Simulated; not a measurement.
# TiPt (Pm-3m): a soft mode frozen in

Wanted: the energy along a soft mode of TiPt (Pm-3m) and the structure at the end.

Main program and level: unnamed code; DFT PBEsol, scalar-relativistic, plane waves, PAW; PAW set soft_1.

Most raw output is cut from this account.

## 1. The structure

The structure is cubic, space group Pm-3m (No. 221). The conventional cell has a = 3.140 Å, b = 3.140 Å, c = 3.140 Å, α = 90.00°, β = 90.00°, γ = 90.00°. Nearest to Ti lie 8 Pt at 2.72 Å. Nearest to Pt lie 8 Ti at 2.72 Å. Farther neighbours are not listed.

Coordinates:

```cif
data_structure
_symmetry_space_group_name_H-M 'Pm-3m'
_symmetry_Int_Tables_number 221
_cell_length_a 3.1398
_cell_length_b 3.1398
_cell_length_c 3.1398
_cell_angle_alpha 90.000
_cell_angle_beta 90.000
_cell_angle_gamma 90.000
_cell_volume 30.95
loop_
_atom_site_label
_atom_site_type_symbol
_atom_site_symmetry_multiplicity
_atom_site_Wyckoff_symbol
_atom_site_fract_x
_atom_site_fract_y
_atom_site_fract_z
_atom_site_occupancy
Ti1 Ti 1 b 0.50000 0.50000 0.50000 1
Pt1 Pt 1 a 0.00000 0.00000 0.00000 1
```

## 2. Response at finite wavevector

The cell comes from relaxations at this level that are not shown. Stability and thermal properties need the whole zone. Linear response on a 4×4×4 q mesh gives force constants as far as a supercell of that size would.

Input file input.yaml:

```yaml
crystal:
  lattice:
    - [3.1398317154, 0.0, 0.0]
    - [0.0, 3.1398317154, 0.0]
    - [0.0, 0.0, 3.1398317154]
  atoms:
    - { symbol: Ti, position: [0.5, 0.5, 0.5] }
    - { symbol: Pt, position: [0.0, 0.0, 0.0] }
kpoints:
  mp_grid: { grid: [16, 16, 16] }
hamiltonian:
  xc: pbesol
  pseudopotentials: { kind: paw, paw: { folder: soft_1 }, xc_functional: pbe }
scf:
  occupations: { method: methfessel_paxton, width: 0.2 }
output:
  eigenvalues: true
phonons:
  method: dfpt
  qmesh: [4, 4, 4]
  temperatures: { t_max: 1000, t_step: 50 }
  qpath:
    path:
      - [[0.0, 0.0, 0.0], [0.0, 0.5, 0.0], [0.5, 0.5, 0.0], [0.0, 0.0, 0.0], [0.5, 0.5, 0.5], [0.0, 0.5, 0.0]]
      - [[0.5, 0.5, 0.5], [0.5, 0.5, 0.0]]
    npoints: 10
```

The run is started by

```sh
dft run input.yaml --threads 4 --pin off --max-ram 10240MiB --backend cpu --events-out ev --progress --plain --runs-dir out
```

Elapsed: 9 min, on 4 threads of Arm Neoverse V2, shared host; peak memory 3.7 GiB.

Numbers from this step:

| Quantity | Value |
| --- | --- |
| volume per atom | 15.48 Å³ |
| gap on the k-mesh | 0 eV |
| sum-rule residual before enforcement | 6.61e-5 eV/Å² |
| lowest frequency on the path | -108.8 cm⁻¹ |
| point group | m-3m |
| highest frequency on the path or at a solved wavevector | 246.2 cm⁻¹ |
| highest optical mode at the zone centre (no LO-TO term) | 148.9 cm⁻¹ |
| lowest optical zone-centre mode | 148.9 cm⁻¹ |
| lowest mode on the q mesh (acoustic modes at Γ apart) | -108.8 cm⁻¹ |

Frequencies (cm⁻¹) solved at each irreducible wavevector; negative means imaginary. Frequencies by wavevector, by row:

| q in reciprocal lattice units | star | mode 1 | mode 2 | mode 3 | mode 4 | mode 5 | mode 6 |
| --- | --- | --- | --- | --- | --- | --- | --- |
| 0 0 0 | 1 | 0 | 0 | 0 | 148.9 | 148.9 | 148.9 |
| 0 0 0.25 | 6 | 34 | 34 | 46.1 | 166 | 166 | 186.7 |
| 0 0 -0.5 | 3 | 40.6 | 40.6 | 42.7 | 179.7 | 179.7 | 244.6 |
| 0 0.25 0.25 | 12 | -79.2 | -65.6 | -1.7 | 157.2 | 177.6 | 196.8 |
| 0 0.25 -0.5 | 12 | -84.6 | -76.6 | -35.7 | 173.6 | 202.8 | 244.6 |
| 0 -0.5 -0.5 | 3 | -108.8 | -108.8 | -76.2 | 160.1 | 233 | 233 |
| 0.25 0.25 0.25 | 8 | -103 | -58.7 | -58.7 | 180.5 | 180.5 | 188.7 |
| 0.25 0.25 -0.5 | 12 | -96 | -83.5 | -54.1 | 174.9 | 192.7 | 236.6 |
| 0.25 -0.5 -0.5 | 6 | -81.2 | -81.2 | -65.2 | 173.1 | 231.8 | 231.8 |
| -0.5 -0.5 -0.5 | 1 | -45.4 | -45.4 | -45.4 | 221.4 | 221.4 | 221.4 |

Interpolated from a 4×4×4 q mesh. Phonon branches along the path, in cm⁻¹:

| point | branch 1 | branch 2 | branch 3 | branch 4 | branch 5 | branch 6 |
| --- | --- | --- | --- | --- | --- | --- |
| Γ | 0 | 0 | 0 | 149 | 149 | 149 |
| halfway | 34 | 34 | 46 | 166 | 166 | 187 |
| X | 41 | 41 | 43 | 180 | 180 | 245 |
| halfway | -85 | -77 | -36 | 174 | 203 | 245 |
| M | -109 | -109 | -76 | 160 | 233 | 233 |
| halfway | -79 | -66 | -2 | 157 | 178 | 197 |
| Γ | 0 | 0 | 0 | 149 | 149 | 149 |
| halfway | -103 | -59 | -59 | 180 | 180 | 189 |
| R | -45 | -45 | -45 | 222 | 222 | 222 |
| halfway | -96 | -84 | -54 | 175 | 193 | 237 |
| X | 41 | 41 | 43 | 180 | 180 | 245 |
| jump to R | -45 | -45 | -45 | 222 | 222 | 222 |
| halfway | -81 | -81 | -65 | 173 | 232 | 232 |
| M | -109 | -109 | -76 | 160 | 233 | 233 |

Symmetry leaves 10 wavevectors to solve. The lowest mode among them, the acoustic zeros apart, lies at q = (0, -0.5, -0.5) and is imaginary, 108.8i cm⁻¹, so the energy falls along it.

## 3. The mode frozen in, largest atomic shift 0 Å

The mode followed lies at q = (0, -0.5, -0.5) with frequency 108.8i cm⁻¹ and is 2-fold degenerate, the softest among the wavevectors solved. At small amplitude the distorted cell has space group no. 10 by a symmetry search on the positions. The undistorted cell that holds it gives the zero of energy on the same k mesh.

System of this step: TiPt. Symmetry: Pm-3m, No. 221, cubic system. Conventional cell: a = 3.140 Å, b = 3.140 Å, c = 3.140 Å, α = 90.00°, β = 90.00°, γ = 90.00°. Nearest to Ti lie 8 Pt at 2.72 Å. Nearest to Pt lie 8 Ti at 2.72 Å. Farther neighbours are not listed.

input.yaml, the sections that differ from step 2:

```yaml
crystal:
  lattice:
    - [-3.1398317154, 0.0, 0.0]
    - [0.0, -3.1398317154, -3.1398317154]
    - [0.0, -3.1398317154, 3.1398317154]
  atoms:
    - { symbol: Ti, position: [0.5, 0.0, 0.5] }
    - { symbol: Ti, position: [0.5, 0.5, 0.0] }
    - { symbol: Pt, position: [0.0, 0.5, 0.5] }
    - { symbol: Pt, position: [0.0, 1.0, 1.0] }
kpoints:
  mp_grid: { grid: [14, 10, 10] }
output:
  forces: true
  stress: true
  eigenvalues: true
# hamiltonian, scf: as in step 2
# phonons: removed
```

Wall time 5.7 s (4 threads); peak memory 0.59 GiB; 22 s of CPU time.

Numbers from this step:

- pressure: -0.03539 GPa
- energy from the undistorted cell: 0 meV/atom

The run ends at a pressure of -0.04 GPa.

## 4. The mode frozen in, largest atomic shift 0.22 Å

The atoms are moved along the unstable eigenvector, the largest shift by 0.22 Å, with the cell fixed.

input.yaml, the sections that differ from step 3:

```yaml
crystal:
  lattice:
    - [-3.1398317154, 0.0, 0.0]
    - [0.0, -3.1398317154, -3.1398317154]
    - [0.0, -3.1398317154, 3.1398317154]
  atoms:
    - { symbol: Ti, position: [0.5, 0.0385627372, 0.4860797079] }
    - { symbol: Ti, position: [0.5, 0.4614372628, 0.0139202921] }
    - { symbol: Pt, position: [0.0, 0.5466018859, 0.5168222463] }
    - { symbol: Pt, position: [0.0, 0.9533981141, 0.9831777537] }
# kpoints, hamiltonian, scf, output: as in step 3
```

Elapsed: 11 s, on 4 threads; peak memory 0.85 GiB.

Numbers from this step:

```yaml
pressure: -0.9694 GPa
energy_from_the_undistorted_cell: -30.92 meV/atom
```

The energy, extrapolated to zero smearing, is -30.92 meV/atom against the undistorted cell.

The run ends at a pressure of -0.97 GPa, with forces up to 0.32 eV/Å.

## 5. Energy along the mode, all amplitudes (two of the runs are shown above)

An imaginary frequency means negative curvature, so the energy should fall and then rise again as anharmonic terms take over.

Numbers from this step:

| Quantity | Value |
| --- | --- |
| depth at the lowest point sampled | 30.92 meV/atom |
| largest atomic shift at that point | 0.22 Å |

Energy from the parent against largest atomic shift:

| largest atomic shift (Å) | energy from the parent (meV/atom) |
| --- | --- |
| 0.000 | 0 |
| 0.040 | -3.64 |
| 0.080 | -12.8 |
| 0.140 | -28.4 |
| 0.220 | -30.9 |
| 0.320 | 29.4 |

Displacement at unit largest shift by atom:

| atom | x (Å) | y (Å) | z (Å) | size |
| --- | --- | --- | --- | --- |
| Ti1 | 0.000 | -0.352 | -0.749 | 0.828 |
| Ti2 | 0.000 | 0.352 | 0.749 | 0.828 |
| Pt3 | 0.000 | -0.905 | -0.425 | 1.000 |
| Pt4 | 0.000 | 0.905 | 0.425 | 1.000 |

The lowest of the steps tried is at 0.22 Å, 30.9 meV/atom below the parent; the bottom of the well need not coincide with a step.

## 6. Relaxation from the frozen mode

Starting from the lowest point found, all atoms and the cell are let go, so that strain and other modes of the same symmetry can join in.

Changes to input.yaml since step 4:

```diff
@@ -21 +21,6 @@
   eigenvalues: true
+relax:
+  adjacent_minimum: "off"
+  f_tol: 0.002
+  max_steps: 120
+  cell: { stress_tol: 0.03 }
```

The job ended after 2.7 min (4 threads; peak memory 0.92 GiB).

Relaxation path:

| step | energy less that of the first step (eV) | largest force component (eV/Å) | pressure (GPa) | volume (Å³) |
| --- | --- | --- | --- | --- |
| 1 | 0.0000 | 0.2326 | -0.97 | 61.91 |
| 2 | -0.1921 | 0.3003 | 1.00 | 60.93 |
| 3 | -0.3718 | 0.3338 | 2.75 | 59.96 |
| 4 | -0.3802 | 0.2044 | 4.86 | 59.52 |
| 5 | -0.4689 | 0.1360 | -2.10 | 61.12 |
| 6 | -0.4940 | 0.1713 | -0.65 | 60.72 |
| 7 | -0.3315 | 0.8335 | 4.49 | 59.14 |
| 8 | -0.5361 | 0.0357 | -0.24 | 60.47 |
| 9 | -0.5366 | 0.0121 | 0.03 | 60.43 |
| 10 | -0.5366 | 0.0022 | 0.01 | 60.43 |
| 11 | -0.5366 | 0.0003 | 0.00 | 60.43 |
| 12* | -0.5366 | 0.0004 | 0.03 | 60.43 |
| 13 | -0.5366 | 0.0004 | -0.02 | 60.45 |
| 14 | -0.5366 | 0.0000 | 0.00 | 60.44 |
| 15* | -0.5366 | 0.0000 | 0.00 | 60.44 |

Relaxation steps marked * repeat the geometry before them on a plane-wave basis chosen anew for their cell, so energy and pressure can jump there. Relaxation step 7 was tried and not accepted.

Forces are held to the 4 operations that the run works with; a distortion that breaks them can't arise in this run.

| cell as run | before | after | change |
| --- | --- | --- | --- |
| a (Å) | 3.140 | 2.739 | -12.8 % |
| b (Å) | 4.440 | 4.824 | +8.6 % |
| c (Å) | 4.440 | 4.575 | +3.0 % |
| volume (Å³/atom) | 15.48 | 15.11 | -2.4 % |

The atoms that moved most (Å, as changes of fractional coordinates times the final cell):

| atom | dx | dy | dz | length |
| --- | --- | --- | --- | --- |
| Pt4 | 0.000 | 0.001 | 0.110 | 0.110 |
| Pt3 | 0.000 | -0.001 | -0.110 | 0.110 |
| Ti1 | 0.000 | -0.097 | -0.007 | 0.097 |
| Ti2 | 0.000 | 0.097 | 0.007 | 0.097 |

Final coordinates:

```xyz
4
Lattice="-2.7388 0.0000 0.0000 0.0000 -3.4113 -3.4113 0.0000 -3.2347 3.2347" Properties=species:S:1:pos:R:3 pbc="T T T"
Ti   -1.3694   -1.8004    1.4343
Ti   -1.3694   -1.5226   -1.5226
Pt    0.0000   -3.5378   -0.3031
Pt    0.0000   -6.4312    0.0382
```

This step gave:

```
pressure        : -2.89e-5 GPa
volume per atom : 15.11 Å³
```

The distorted start has space group P2/m; the relaxation ends in Pmma.

## 7. The new phase in its own primitive cell

The relaxed structure is symmetrised, reduced to its primitive cell and relaxed tightly, as its phonons need.

input.yaml, the sections that differ from step 6:

```yaml
crystal:
  lattice:
    - [4.57453013, 0.0, 0.0]
    - [0.0, 2.7388241401, 0.0]
    - [0.0, 0.0, 4.8243145108]
  atoms:
    - { symbol: Ti, position: [0.25, 0.5, 0.8036717332] }
    - { symbol: Ti, position: [0.75, 0.5, 0.1963282668] }
    - { symbol: Pt, position: [0.25, 0.0, 0.312967318] }
    - { symbol: Pt, position: [0.75, 0.0, 0.687032682] }
kpoints:
  mp_grid: { grid: [10, 16, 10] }
relax:
  adjacent_minimum: "off"
  f_tol: 0.001
  max_steps: 60
  cell: { stress_tol: 0.01 }
# hamiltonian, scf, output: as in step 6
```

The job ended after 32 s (4 threads; peak memory 0.79 GiB).

Little changed from the start: no atom moved by 0.005 Å and no cell edge by 0.1 %.

Numbers from this step:

```
pressure : -2.45e-4 GPa
```

The largest force component left is 0.073 meV/Å and the pressure is 0.000 GPa, within the tolerances set. The cell now holds 15.11 Å³/atom.

## 8. Modes of the new phase, k-mesh 10×16×10

A relaxed structure may still be a saddle point, so its zone-centre modes are computed. No field response is asked, since the mesh shows no gap.

input.yaml, the sections that differ from step 7:

```yaml
crystal:
  lattice:
    - [4.5744210188, 0.0, 0.0]
    - [0.0, 2.7393618379, 0.0]
    - [0.0, 0.0, 4.823143956]
  atoms:
    - { symbol: Ti, position: [0.25, 0.5, 0.8037209549] }
    - { symbol: Ti, position: [0.75, 0.5, 0.1962790451] }
    - { symbol: Pt, position: [0.25, 0.0, 0.312966379] }
    - { symbol: Pt, position: [0.75, 0.0, 0.687033621] }
output:
  eigenvalues: true
phonons:
  method: dfpt
# kpoints, hamiltonian, scf: as in step 7
# relax: removed
```

Run time: 2 min. Hardware: 4 threads; peak memory 2.4 GiB.

Numbers from this step:

```yaml
sum_rule_residual_before_enforcement: 2.09e-5 eV/Å²
point_group: mmm
highest_optical_mode_at_the_zone_centre_no_lo_to_term: 257.0 cm⁻¹
lowest_optical_zone_centre_mode: 69.98 cm⁻¹
```

Patterns of degenerate modes are one choice out of their space. Modes at Γ, with each element's share of the kinetic energy:

| mode | frequency (cm⁻¹) | symmetry | Ti % | Pt % |
| --- | --- | --- | --- | --- |
| 1 | 0.0 | acoustic | 20 | 80 |
| 2 | 0.0 | acoustic | 20 | 80 |
| 3 | 0.0 | acoustic | 20 | 80 |
| 4 | 70.0 | B3g | 22 | 78 |
| 5 | 82.7 | B2g | 14 | 86 |
| 6 | 104.4 | B3g | 78 | 22 |
| 7 | 120.3 | Ag | 6 | 94 |
| 8 | 167.6 | B2u | 80 | 20 |
| 9 | 182.3 | B1u | 80 | 20 |
| 10 | 193.5 | B3u | 80 | 20 |
| 11 | 236.8 | Ag | 94 | 6 |
| 12 | 257.0 | B2g | 86 | 14 |

Displacements in mode 4 (70.0 cm⁻¹), the largest set to 1:
```
Ti1  0.00 -1.00  0.00
Ti2  0.00  1.00  0.00
Pt3  0.00  0.92  0.00
Pt4  0.00 -0.92  0.00
```

Displacements in mode 7 (120.3 cm⁻¹), the largest set to 1:
```
Ti1  0.00  0.00 -0.50
Ti2  0.00  0.00  0.50
Pt3  0.00  0.00 -1.00
Pt4  0.00  0.00  1.00
```

Before it was imposed, the acoustic sum rule was missed by 2.1e-5 eV/Å². Small misses are needed for a sound result but don't prove that mesh and cutoff are converged. The lowest optical mode is real, 70.0 cm⁻¹.

## 9. Results

* unstable mode of the parent: q = (0, -0.5, -0.5), 109i cm⁻¹
* depth at the lowest point sampled: 30.9 meV/atom
* largest atomic shift at that point: 0.22 Å
* space group reached (within 0.01 Å): Pmma
* energy gained over the parent (first relaxation, on the mesh of the frozen mode): 165 meV/atom
* volume per atom, phase reached: 15.1 Å³
* lowest optical zone-centre mode, phase reached: 70.0 cm⁻¹
* highest optical mode at the zone centre (no LO-TO term), phase reached: 257 cm⁻¹

Along this mode the structure falls into Pmma, 165 meV/atom below the parent. At the parent's cell the well is 30.92 meV/atom deep on the steps tried, with its lowest point at a shift of 0.22 Å. Relaxing atoms and cell changes the gain by +134.24 meV/atom against the lowest step (energies at zero smearing). Most of the total comes from this relaxation. The new phase has no imaginary mode at the zone centre of its cell; other wavevectors were not checked. Of the 4 patterns followed to their end from this parent, this one reaches the lowest energy. Each path keeps the symmetry of its pattern, so a lower phase may lie along a pattern not tried. With no gap, or one that is small against the smearing, the frequencies hang on the k mesh and the smearing, most of all near Kohn anomalies. Spin-orbit coupling is left out, which can matter for the heavy elements here. The PAW files were made for PBE and serve the other functionals too. A phonon run warned that its eigensolver left some bands unconverged in a pass.

[Logs are printed without paths, hosts, clocks, repeated set-up lines and the standing remarks that a program may print on its own settings, such as how far it seeks lower states.]

[Hosts, paths, dates, database ids (printed as entryN), source tags and the programs' standing remarks are cut or masked in the printed files.]
